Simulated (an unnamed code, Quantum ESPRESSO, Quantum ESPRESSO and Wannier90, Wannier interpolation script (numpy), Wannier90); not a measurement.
## TiAg: intrinsic Hall effects

How large a transverse current does the Berry curvature of TiAg drive, and how does it follow the filling?

Main program and level: Quantum ESPRESSO and Wannier90; PBEsol, plane waves, spinors with spin–orbit coupling; Wannier interpolation.

This is a report of a sequence of runs, with most program output left out.

## Step 1: The structure

The structure is tetragonal, space group P4/mmm (No. 123). The conventional cell has a = 2.902 Å, b = 2.902 Å, c = 4.077 Å, α = 90.00°, β = 90.00°, γ = 90.00°. Nearest to Ti lie 8 Ag at 2.89 Å and 4 Ti at 2.90 Å. Ag has 8 Ti at 2.89 Å and 4 Ag at 2.90 Å nearest. Farther neighbours are not listed.

The cell is taken from the Crystallography Open Database. 

## Step 2: Self-consistent run

Without spin–orbit coupling the anomalous Hall conductivity of a collinear magnet vanishes, so the run uses two-component states. It also sets the energy scale for the windows of the Wannier step. With the coupling on, the direction of the moments lowers the symmetry and decides which components may be finite.

Starting order: parallel moments, majority spin along (0.00, 0.00, 1.00).

The input, scf.in:

```
&control
  calculation = 'scf', prefix = 'w', outdir = './tmp', pseudo_dir = './pseudo'
/
&system
  ibrav = 0, nat = 2, ntyp = 2
  ecutwfc = 71
  occupations = 'smearing', smearing = 'fd', degauss = 0.003675
  nbnd = 55
  noncolin = .true., lspinorb = .true.
  starting_magnetization(1) = 0.125, angle1(1) = 0.0000, angle2(1) = 0.0000
/
&electrons
  conv_thr = 1e-09, mixing_beta = 0.4, mixing_mode = 'plain', electron_maxstep = 100
/
CELL_PARAMETERS angstrom
 2.90200000 0.00000000 0.00000000
 0.00000000 2.90200000 0.00000000
 0.00000000 0.00000000 4.07700000
ATOMIC_SPECIES
 Ti 1.0 Ti.upf
 Ag 1.0 Ag.upf
ATOMIC_POSITIONS crystal
 Ti 0.50000000 0.50000000 0.50000000
 Ag 0.00000000 0.00000000 0.00000000
K_POINTS automatic
 7 7 5 0 0 0
```

Launch:

```
$ OMP_NUM_THREADS=1 mpirun -n 2 pw.x -nk 2 -in scf.in > scf.out
```

It took 59 s on 2 MPI ranks of Arm Neoverse V2, shared host; 2 min of CPU time.

Read from the output:

```yaml
fermi_energy: 15.48 eV
magnetization: 0, 0, 1.03 μB
absolute_magnetization: 1.03 μB
```

Spin moment in the sphere by atom:

| atom | x (μB) | y (μB) | z (μB) | size |
| --- | --- | --- | --- | --- |
| Ti1 | 0.000 | 0.000 | 0.755 | 0.755 |
| Ag2 | 0.000 | 0.000 | 0.065 | 0.065 |

The run ends ferromagnetic, in the typed pattern.

## Step 3: Reference path

A path that lies mostly off the mesh serves as the test of the interpolation.

The input, bands.in:

```
&control
  calculation = 'bands', prefix = 'w', outdir = './tmp', pseudo_dir = './pseudo', verbosity = 'low'
/
&system
  ibrav = 0, nat = 2, ntyp = 2
  ecutwfc = 71
  occupations = 'smearing', smearing = 'fd', degauss = 0.003675
  nbnd = 55
  noncolin = .true., lspinorb = .true.
  starting_magnetization(1) = 0.125, angle1(1) = 0.0000, angle2(1) = 0.0000
/
&electrons
  conv_thr = 1e-09, mixing_beta = 0.4, mixing_mode = 'plain', electron_maxstep = 100, diago_full_acc = .true.
/
CELL_PARAMETERS angstrom
 2.90200000 0.00000000 0.00000000
 0.00000000 2.90200000 0.00000000
 0.00000000 0.00000000 4.07700000
ATOMIC_SPECIES
 Ti 1.0 Ti.upf
 Ag 1.0 Ag.upf
ATOMIC_POSITIONS crystal
 Ti 0.50000000 0.50000000 0.50000000
 Ag 0.00000000 0.00000000 0.00000000
K_POINTS crystal_b
6
 0.00000000 0.00000000 0.00000000 10
 0.00000000 0.50000000 0.00000000 10
 0.50000000 0.50000000 0.00000000 10
 0.00000000 0.00000000 0.00000000 10
 0.00000000 0.00000000 0.50000000 10
 0.00000000 0.50000000 0.50000000 10
```

Launch:

```
$ OMP_NUM_THREADS=1 mpirun -n 2 pw.x -nk 2 -in bands.in > bands.out
```

The job ended after 58 s (2 MPI ranks; 1.9 min of CPU time).

## Step 4: States on the Wannier mesh

This interface needs every point of a uniform mesh, without symmetry, and many empty states for the outer window.

The input, nscf.in:

```
&control
  calculation = 'nscf', prefix = 'w', outdir = './tmp', pseudo_dir = './pseudo', verbosity = 'low'
/
&system
  ibrav = 0, nat = 2, ntyp = 2
  ecutwfc = 71
  occupations = 'smearing', smearing = 'fd', degauss = 0.003675
  nbnd = 90
  noncolin = .true., lspinorb = .true.
  starting_magnetization(1) = 0.125, angle1(1) = 0.0000, angle2(1) = 0.0000
  nosym = .true., noinv = .true.
/
&electrons
  conv_thr = 1e-09, mixing_beta = 0.4, mixing_mode = 'plain', electron_maxstep = 100, diago_full_acc = .true.
/
CELL_PARAMETERS angstrom
 2.90200000 0.00000000 0.00000000
 0.00000000 2.90200000 0.00000000
 0.00000000 0.00000000 4.07700000
ATOMIC_SPECIES
 Ti 1.0 Ti.upf
 Ag 1.0 Ag.upf
ATOMIC_POSITIONS crystal
 Ti 0.50000000 0.50000000 0.50000000
 Ag 0.00000000 0.00000000 0.00000000
K_POINTS crystal
100
 0.0000000000 0.0000000000 0.0000000000 0.01000000
 0.0000000000 0.0000000000 0.2500000000 0.01000000
 0.0000000000 0.0000000000 0.5000000000 0.01000000
 ... (the rest of the uniform mesh)
```

Launch:

```
$ OMP_NUM_THREADS=1 mpirun -n 2 pw.x -nk 2 -in nscf.in > nscf.out
```

Run time: 4 min. Hardware: 2 MPI ranks.

## Step 5: Overlaps, projections and spin matrices

Overlaps between neighbouring points give spreads and the position operator; the spin matrices serve the spin current.

The input, pw2wan.in:

```
&inputpp
  outdir = './tmp', prefix = 'w', seedname = 'w'
  write_mmn = .true., write_amn = .true., write_spn = .true., spn_formatted = .true.
/
```

Launch:

```
$ OMP_NUM_THREADS=1 mpirun -n 2 pw2wannier90.x -in pw2wan.in > pw2wannier90.out
```

Run time: 54 s. Hardware: 2 MPI ranks.

## Step 6: Wannier90

The subspace is chosen for smoothness across the zone with the frozen states kept; with no localisation steps the functions are the projections of the trial orbitals on that subspace.

The input, w.win:

```
num_wann = 36
num_bands = 74
exclude_bands = 1-16
dis_win_max = 55.01
dis_froz_max = 18.48
dis_num_iter = 100
dis_conv_tol = 1e-7
dis_mix_ratio = 0.8
num_iter = 0
conv_tol = 1e-6
conv_window = 4
num_print_cycles = 50
guiding_centres = true
spinors = true
spn_formatted = true
write_u_matrices = true
begin projections
f=0.500000,0.500000,0.500000:s;p;d
f=0.000000,0.000000,0.000000:s;p;d
end projections
begin unit_cell_cart
ang
 2.90200000 0.00000000 0.00000000
 0.00000000 2.90200000 0.00000000
 0.00000000 0.00000000 4.07700000
end unit_cell_cart
begin atoms_frac
Ti 0.50000000 0.50000000 0.50000000
Ag 0.00000000 0.00000000 0.00000000
end atoms_frac
mp_grid = 5 5 4
begin kpoints
 0.0000000000 0.0000000000 0.0000000000
 0.0000000000 0.0000000000 0.2500000000
 0.0000000000 0.0000000000 0.5000000000
 ... (the rest of the uniform mesh)
end kpoints
```

Launch:

```
$ OMP_NUM_THREADS=1 mpirun -n 2 wannier90.x w > wannier90.out
```

This step gave:

- gauge-invariant spread: 27.06 Å²
- diagonal spread: 5.28e-5 Å²
- off-diagonal spread: 19.87 Å²
- total spread: 46.93 Å²

## Step 7: Check of the interpolation

Before any sum the model is held against the path.

The input, w.win:

```
(the same file with)
geninterp = true
```

Launch:

```
$ OMP_NUM_THREADS=1 postw90.x w > geninterp.out
```

Wannier model against the run's bands. Electronic bands along the path, in eV, zero at the Fermi level; # counts the bands kept:

| point | #12 | #13 | #14 | #15 | #16 | #17 | #18 | #19 |
| --- | --- | --- | --- | --- | --- | --- | --- | --- |
| Γ | -3.75 | -1.07 | -0.38 | 0.17 | 0.30 | 1.83 | 2.01 | 2.05 |
| halfway | -4.08 | -0.85 | -0.25 | 0.07 | 0.20 | 0.21 | 0.85 | 1.81 |
| X | -2.53 | -1.06 | -0.75 | -0.64 | -0.62 | -0.45 | 0.19 | 1.19 |
| halfway | -0.97 | -0.73 | -0.67 | 0.19 | 0.57 | 0.63 | 1.45 | 1.48 |
| M | -0.61 | 1.20 | 1.24 | 1.58 | 1.68 | 1.69 | 1.72 | 1.92 |
| halfway | -3.89 | 0.03 | 0.14 | 0.33 | 0.59 | 0.90 | 1.10 | 1.17 |
| Γ | -3.75 | -1.07 | -0.38 | 0.17 | 0.30 | 1.83 | 2.01 | 2.05 |
| halfway | -3.74 | -1.64 | -1.23 | -1.21 | 0.02 | 0.88 | 1.44 | 1.68 |
| Z | -3.86 | -3.75 | -3.72 | -1.38 | -0.12 | 0.50 | 1.17 | 1.39 |
| halfway | -3.73 | -2.64 | -2.15 | -0.68 | 0.49 | 1.07 | 1.15 | 1.50 |
| R | -1.19 | -0.69 | -0.47 | -0.28 | -0.07 | 0.31 | 0.36 | 1.61 |

The same for DFT:

| point | #12 | #13 | #14 | #15 | #16 | #17 | #18 | #19 |
| --- | --- | --- | --- | --- | --- | --- | --- | --- |
| Γ | -3.75 | -1.07 | -0.38 | 0.17 | 0.30 | 1.83 | 2.01 | 2.05 |
| X | -2.61 | -1.06 | -0.76 | -0.71 | -0.60 | -0.51 | 0.19 | 1.19 |
| M | -0.59 | 1.21 | 1.24 | 1.56 | 1.60 | 1.69 | 1.72 | 1.76 |
| Γ | -3.75 | -1.07 | -0.38 | 0.17 | 0.30 | 1.83 | 2.01 | 2.05 |
| Z | -3.86 | -3.75 | -3.72 | -1.38 | -0.12 | 0.50 | 1.17 | 1.39 |
| R | -1.19 | -0.69 | -0.53 | -0.35 | -0.11 | 0.29 | 0.36 | 1.61 |

Numbers from this step:

| Property | Result |
| --- | --- |
| miss along the path near the Fermi energy, r.m.s. | 0.0151 eV |
| miss along the path near the Fermi energy, largest | 0.0656 eV |

## Step 8: Hall conductivity by postw90

postw90 sums the same curvature point by point at zero temperature, here on a coarse mesh as a check of size and sign.

The input, w.win:

```
(the same file with)
berry = true
berry_task = ahc
berry_kmesh = 15 15 12
berry_curv_adpt_kmesh = 5
berry_curv_adpt_kmesh_thresh = 200
fermi_energy_min = 14.4752
fermi_energy_max = 16.4752
fermi_energy_step = 0.1
```

Launch:

```
$ OMP_NUM_THREADS=1 mpirun -n 2 postw90.x w > ahc.out
```

T = 0 K, mesh [15, 15, 12]. The anomalous Hall conductivity, xy by shift of the Fermi energy, zero at the Fermi energy typed for the model:

| shift of the Fermi energy (eV) | anomalous Hall conductivity, xy (S/cm) |
| --- | --- |
| -1.000 | -21.8 |
| -0.900 | -15.1 |
| -0.800 | 36.2 |
| -0.700 | 72.6 |
| -0.600 | 45.1 |
| -0.500 | 162 |
| -0.400 | 179 |
| -0.300 | 160 |
| -0.200 | -663 |
| -0.100 | 28.9 |
| 0.000 | 10 |
| 0.100 | 44.4 |
| 0.200 | -174 |
| 0.300 | -155 |
| 0.400 | 58.5 |
| 0.500 | 83.6 |
| 0.600 | 57.8 |
| 0.700 | 212 |
| 0.800 | 726 |
| 0.900 | -85.2 |
| 1.000 | -251 |

The scan is centred on the Fermi energy typed for the model. At zero temperature and on this coarse mesh it is a rough check: at zero shift it gives (0, 0, 10) S/cm, and the dense sum at 300 K, made further on, gives (0, 0, 3) at a Fermi energy moved by +63 meV.

## Step 9: Interpolation on dense meshes

Now the model is summed over the zone. Several meshes show the convergence; the finer ones use the symmetry of the state to skip equivalent points.

A script takes Wannier90's subspace and gauge as they are, with no iterations of its own, and reads the exact spin matrices. Pairs of states closer than 0.02 eV are damped in the spin and orbital sums (the key broadening serves the optics alone). Meshes are rounded to multiples of the Wannier mesh, and the results are averaged over the point group, which imposes its zeros and equalities. The key l_leaves_out drops the listed p shells from the orbital operator. Vectors are given as (σ_yz, σ_zx, σ_xy). The axis is that of the majority spin, which the programs print as a positive magnetization (up less down electrons); the magnetic moment of electrons points against their spin, so papers that count along it give the other sign.

The input, berry.in:

```
seed = w
model = wannier90
reduce_mesh = true
fermi_energy = 15.47524
temperature = 300
threads = 2
electrons = 15
moments = 0.000 -0.000 0.755  -0.000 0.000 0.065
meshes = 20 20 16  45 45 36  70 70 56
outer_window = 7.81 55.01
frozen_window = 7.81 18.48
l_leaves_out = 2 5  # p shells of the metals
broadening = 0.2
plane = -0.0 -0.5 -0.5  0 1 0  0 0 1
plane_points = 61
node_window = 0.2
node_mesh = 14
```

Launch:

```
$ python berry.py berry.in
```

Elapsed: 75 s, on 2 threads; peak memory 0.45 GiB; 2.2 min of CPU time.

Counting electrons on the dense mesh moves the Fermi energy by +63 meV from the typed one; the mesh and smearing of the self-consistent run and the miss of the model all enter. All sums of the script use the moved value.

The model follows the run's bands within 1.5 eV of the Fermi energy to 15 meV r.m.s. and 66 meV at worst, inside the 50 and 400 meV that were set as limits.

On the meshes from coarse to fine the Hall conductivity along the spin axis at 300 K reads 40, -37 and 3 S/cm. The value is small, and the last step changes it by about 40.

On the meshes from coarse to fine the spin Hall component z:xy at 300 K reads 9, -15 and -17 (hbar/e) S/cm. The value is small, and the last step changes it by about 2.

T = 300 K, mesh [70, 70, 56]. The anomalous Hall conductivity, xy by shift of the Fermi energy, zero at the neutral filling:

| shift of the Fermi energy (eV) | anomalous Hall conductivity, xy (S/cm) |
| --- | --- |
| -1.50 | -88.9 |
| -1.40 | -255 |
| -1.30 | -416 |
| -1.20 | -765 |
| -1.10 | -708 |
| -1.00 | 167 |
| -0.90 | 767 |
| -0.80 | 1251 |
| -0.65 | 94.9 |
| -0.55 | 164 |
| -0.45 | 213 |
| -0.35 | 43.9 |
| -0.25 | -3.7 |
| -0.15 | 0.3 |
| -0.05 | 19.1 |
| 0.00 | 3.1 |
| 0.05 | -7.7 |
| 0.15 | -5.1 |
| 0.25 | 22.9 |
| 0.35 | 98 |
| 0.45 | 115 |
| 0.55 | 136 |
| 0.65 | 141 |
| 0.80 | -155 |
| 0.90 | -198 |
| 1.00 | -51.2 |
| 1.10 | -3.1 |
| 1.20 | 84.8 |
| 1.30 | 116 |
| 1.40 | 588 |
| 1.50 | 191 |

T = 300 K, mesh [70, 70, 56]. Table of spin Hall conductivity, z:xy by shift of the Fermi energy, zero at the neutral filling:

shift of the Fermi energy (eV), spin Hall conductivity, z:xy ((hbar/e) S/cm) and a bar from the least value:
```
    -1.50         74 #######
    -1.40        116 #########
    -1.30        195 ############
    -1.20        398 ####################
    -1.10        522 #########################
    -1.00        356 ##################
    -0.90        470 #######################
    -0.80        648 ##############################
    -0.65        225 #############
    -0.55        203 ############
    -0.45        148 ##########
    -0.35        104 ########
    -0.25         37 #####
    -0.15         12 ####
    -0.05         -3 ####
     0.00        -17 ###
     0.05        -29 ###
     0.15        -44 ##
     0.25        -45 ##
     0.35        -28 ###
     0.45        -32 ###
     0.55        -35 ##
     0.65        -34 ###
     0.80         12 ####
     0.90         21 #####
     1.00        -46 ##
     1.10        -96 
     1.20        -89 
     1.30        -24 ###
     1.40        -26 ###
     1.50         -6 ####
```

Sign(Ω) log10(1 + |Ω|/Å²), Ω along z of the filled states over k along [0.0, 1.0, 0.0] and k along [0.0, 0.0, 1.0].

Ten even steps from '_' (-0.12) to '@' (0.58), each cell a mean:
```
__........................................................__
____....................................................____
______::............................................::______
....__::............................................::__....
......::::........................................::::......
__......::::::................................::::::......__
__......::::::::............................::::::::......__
..::....::::::::::........................::::::::::....::..
::==::....::::::::::....................::::::::::....::==::
--++++__..::::====........................====::::..__++++--
--++@@__..::====::........................::====::..__@@++--
--++@@__..::====::........................::====::..__@@++--
--++++__..::::====........................====::::..__++++--
::==::....::::::::::....................::::::::::....::==::
..::....::::::::::........................::::::::::....::..
__......::::::::............................::::::::......__
__......::::::................................::::::......__
......::::........................................::::......
....__::............................................::__....
______::............................................::______
____....................................................____
__........................................................__
```
Columns: k along [0.0, 1.0, 0.0] from -0.5 to 0.5; rows upwards: k along [0.0, 0.0, 1.0] from -0.5 to 0.5.

Touching points found near the Fermi energy:

| k1 | k2 | k3 | lower band of the model | E - EF (eV) | Chern number (0: line or unresolved) |
| --- | --- | --- | --- | --- | --- |
| -0.2383 | -0.2383 | -0.1853 | 14 | -0.094 | 0 |
| -0.0261 | -0.0261 | -0.0748 | 15 | 0.098 | 0 |
| 0.1668 | 0.4288 | 0 | 15 | -0.097 | 0 |
| 0.4288 | 0.1668 | 0 | 15 | -0.097 | 0 |
| 0.0137 | 0.0137 | 0.0763 | 15 | 0.089 | 0 |
| -0.3116 | 0.0033 | 0 | 16 | 0.127 | 0 |
| 0.0033 | -0.3116 | 0 | 16 | 0.127 | 0 |
| 0.3332 | -0.0072 | 0 | 16 | 0.119 | 0 |
| -0.0072 | 0.3332 | 0 | 16 | 0.119 | 0 |
| -0.2567 | -0.2928 | 0 | 13 | 0.137 | 0 |
| 0.1581 | -0.4141 | -0.5 | 15 | -0.103 | 0 |
| -0.4141 | 0.1581 | -0.5 | 15 | -0.103 | 0 |
| 0.3086 | 0.2498 | 0 | 13 | 0.124 | 0 |
| 0.2498 | 0.3086 | 0 | 13 | 0.124 | 0 |
| 0.187 | -0.4172 | 0.1004 | 15 | 0.035 | 0 |
| -0.4172 | 0.187 | 0.1004 | 15 | 0.035 | 0 |
| -0.0274 | 0.0274 | -0.0746 | 15 | 0.1 | 0 |
| 0.03 | -0.03 | -0.0742 | 15 | 0.102 | 0 |
| 0.1651 | -0.4297 | 0 | 15 | -0.107 | 0 |
| -0.4297 | 0.1651 | 0 | 15 | -0.107 | 0 |
| -0.417 | 0.1627 | 0 | 16 | 0.018 | 0 |
| 0.1627 | -0.417 | 0 | 16 | 0.018 | 0 |
| 0.0206 | 0.0206 | -0.0756 | 15 | 0.093 | 0 |
| 0.2486 | -0.3157 | 0 | 13 | 0.123 | 0 |
| -0.3157 | 0.2486 | 0 | 13 | 0.123 | 0 |
| -0.1673 | -0.4285 | 0 | 15 | -0.094 | 0 |
| -0.4285 | -0.1673 | 0 | 15 | -0.094 | 0 |
| -0.2383 | -0.2383 | 0.1853 | 14 | -0.094 | 0 |
| -0.0257 | -0.0257 | 0.0749 | 15 | 0.098 | 0 |
| -0.2491 | 0.3114 | 0 | 13 | 0.123 | 0 |
| 0.3114 | -0.2491 | 0 | 13 | 0.123 | 0 |
| -0.187 | 0.4172 | -0.1004 | 15 | 0.035 | 0 |
| 0.4172 | -0.187 | -0.1004 | 15 | 0.035 | 0 |
| -0.2506 | -0.306 | 0 | 13 | 0.126 | 0 |
| -0.306 | -0.2506 | 0 | 13 | 0.126 | 0 |
| 0.2383 | -0.2383 | 0.1853 | 14 | -0.094 | 0 |
| -0.2383 | 0.2383 | 0.1853 | 14 | -0.094 | 0 |
| -0.2068 | -0.1916 | 0 | 14 | 0.037 | 0 |
| -0.1163 | 0.2188 | 0 | 14 | -0.037 | 0 |
| 0.2188 | -0.1163 | 0 | 14 | -0.037 | 0 |

Lorentzian half width 0.2 eV; sound only where both levels lie in the frozen window. Table of interband conductivity by photon energy:

| photon energy (eV) | Re xx = Re yy (S/cm) | Re zz (S/cm) | Re xy (S/cm) | Im xy (S/cm) |
| --- | --- | --- | --- | --- |
| 0.0000 | 2680 | 1756 | 9 | 0 |
| 0.2500 | 3044 | 2021 | 11 | -8 |
| 0.5000 | 3574 | 2281 | 27 | -9 |
| 0.7500 | 3503 | 2084 | 29 | 3 |
| 1.0000 | 3392 | 1979 | 28 | 9 |
| 1.2500 | 3551 | 2209 | 25 | 15 |
| 1.5000 | 3957 | 2650 | 22 | 17 |
| 1.7500 | 4428 | 3095 | 21 | 24 |
| 2.0000 | 4475 | 3374 | 11 | 32 |
| 2.2500 | 4132 | 3276 | -2 | 29 |
| 2.5000 | 3996 | 3089 | -8 | 21 |
| 2.7500 | 3954 | 2940 | -11 | 14 |
| 3.0000 | 3804 | 2756 | -8 | 8 |
| 3.2500 | 3584 | 2533 | -8 | 8 |
| 3.5000 | 3508 | 2603 | -11 | 4 |
| 3.7500 | 3609 | 2877 | -11 | -4 |
| 4.0000 | 3849 | 3314 | -7 | -11 |
| 4.2500 | 4359 | 3928 | 2 | -18 |
| 4.5000 | 5088 | 4629 | 23 | -19 |
| 4.7500 | 5544 | 5104 | 34 | 20 |
| 5.0000 | 5676 | 5141 | -23 | 23 |
| 5.2500 | 5301 | 5101 | 1 | -42 |
| 5.5000 | 4789 | 5195 | 57 | -18 |
| 5.7500 | 4420 | 5423 | 36 | 50 |
| 6.0000 | 4118 | 5269 | -1 | 22 |

## Step 10: Spin Hall conductivity by postw90

postw90 gives one component by its own formula, as a check of size and sign.

The input, w.win:

```
(the same file with)
berry = true
berry_task = shc
shc_method = qiao
berry_kmesh = 15 15 12
shc_alpha = 2
shc_beta = 3
shc_gamma = 1
kubo_adpt_smr = false
kubo_smr_fixed_en_width = 0.02
fermi_energy_min = 14.4752
fermi_energy_max = 16.4752
fermi_energy_step = 0.1
```

Launch:

```
$ OMP_NUM_THREADS=1 mpirun -n 2 postw90.x w > shc.out
```

The component asked for, x:yz, has its spin off the axis of the moments.

T = 0 K, mesh [15, 15, 12]. The spin Hall conductivity, x:yz by shift of the Fermi energy, zero at the Fermi energy typed for the model:

| shift of the Fermi energy (eV) | spin Hall conductivity, x:yz ((hbar/e) S/cm) |
| --- | --- |
| -1.000 | 83.6 |
| -0.900 | 64.2 |
| -0.800 | -26.8 |
| -0.700 | 161 |
| -0.600 | 37.5 |
| -0.500 | 144 |
| -0.400 | 1988 |
| -0.300 | 796 |
| -0.200 | 151 |
| -0.100 | 59.4 |
| 0.000 | -104 |
| 0.100 | 33.3 |
| 0.200 | 405 |
| 0.300 | -54.6 |
| 0.400 | 529 |
| 0.500 | 150 |
| 0.600 | 150 |
| 0.700 | 186 |
| 0.800 | 24.7 |
| 0.900 | 10.5 |
| 1.000 | 26.9 |

The scan is centred on the Fermi energy typed for the model. At zero temperature and on this coarse mesh it is a rough check: at zero shift it gives -104, and the dense sum at 300 K gave 277 for this component, at a Fermi energy moved by +63 meV.

## Step 11: Outcome

```yaml
state: ferromagnetic
anomalous_hall_conductivity_at_300_k_yz_zx_xy: 0, 0, 3 S/cm
anomalous_nernst_conductivity_at_300_k: 0, 0, 0.25 A/(m K), in doubt
spin_hall_conductivity_z_xy_spin_current_field_at_300_k: -17 (hbar/e) S/cm
wannier_functions: 36, miss along the path 15 meV r.m.s. near the Fermi energy
```

At 300 K the intrinsic Hall conductivity along the spin axis is 3 S/cm (in doubt, see below). The spin Hall conductivity z:xy is -17 (hbar/e) S/cm (in doubt, see below). In doubt: the Hall value (not converged in the mesh), the Nernst value (not converged in the mesh) and the spin Hall value (its sign changes between the meshes; on the coarsest mesh the averaging over the point group removed a part that isn't small against it). A shift of the Fermi energy by ±0.1 eV moves the largest component between -7.7 and 19.1 S/cm, so doping, disorder or another functional can change it much. The curvature on the map reaches about 8.9 Å². In the results only the spin Hall component with the spin along the moments is given; where spin–orbit splittings are small, it also hangs on the damping of close pairs (0.02 eV here). Only the intrinsic part is computed; wherever there are carriers, scattering adds side-jump and skew parts of either sign. The typed magnetic state was kept; it was not shown to be the lowest, and a real sample may order otherwise.

[Logs and program files are shortened in this print: banners, set-up blocks, solver, clock and traceback lines can be left out without a mark of their own.]

[Logs are printed without paths, hosts, clocks, repeated set-up lines and the standing remarks that a program may print on its own settings, such as how far it seeks lower states.]

[Hosts, paths, dates, database ids (printed as entryN), source tags and the programs' standing remarks are cut or masked in the printed files.]

[Where a cell is said to come from a database of computed structures, the database is the Materials Project.]

[Lattice constants of own cells that a recipe calls measured were typed without a cited source.]

[This study's Quantum ESPRESSO runs used version 7.5.]
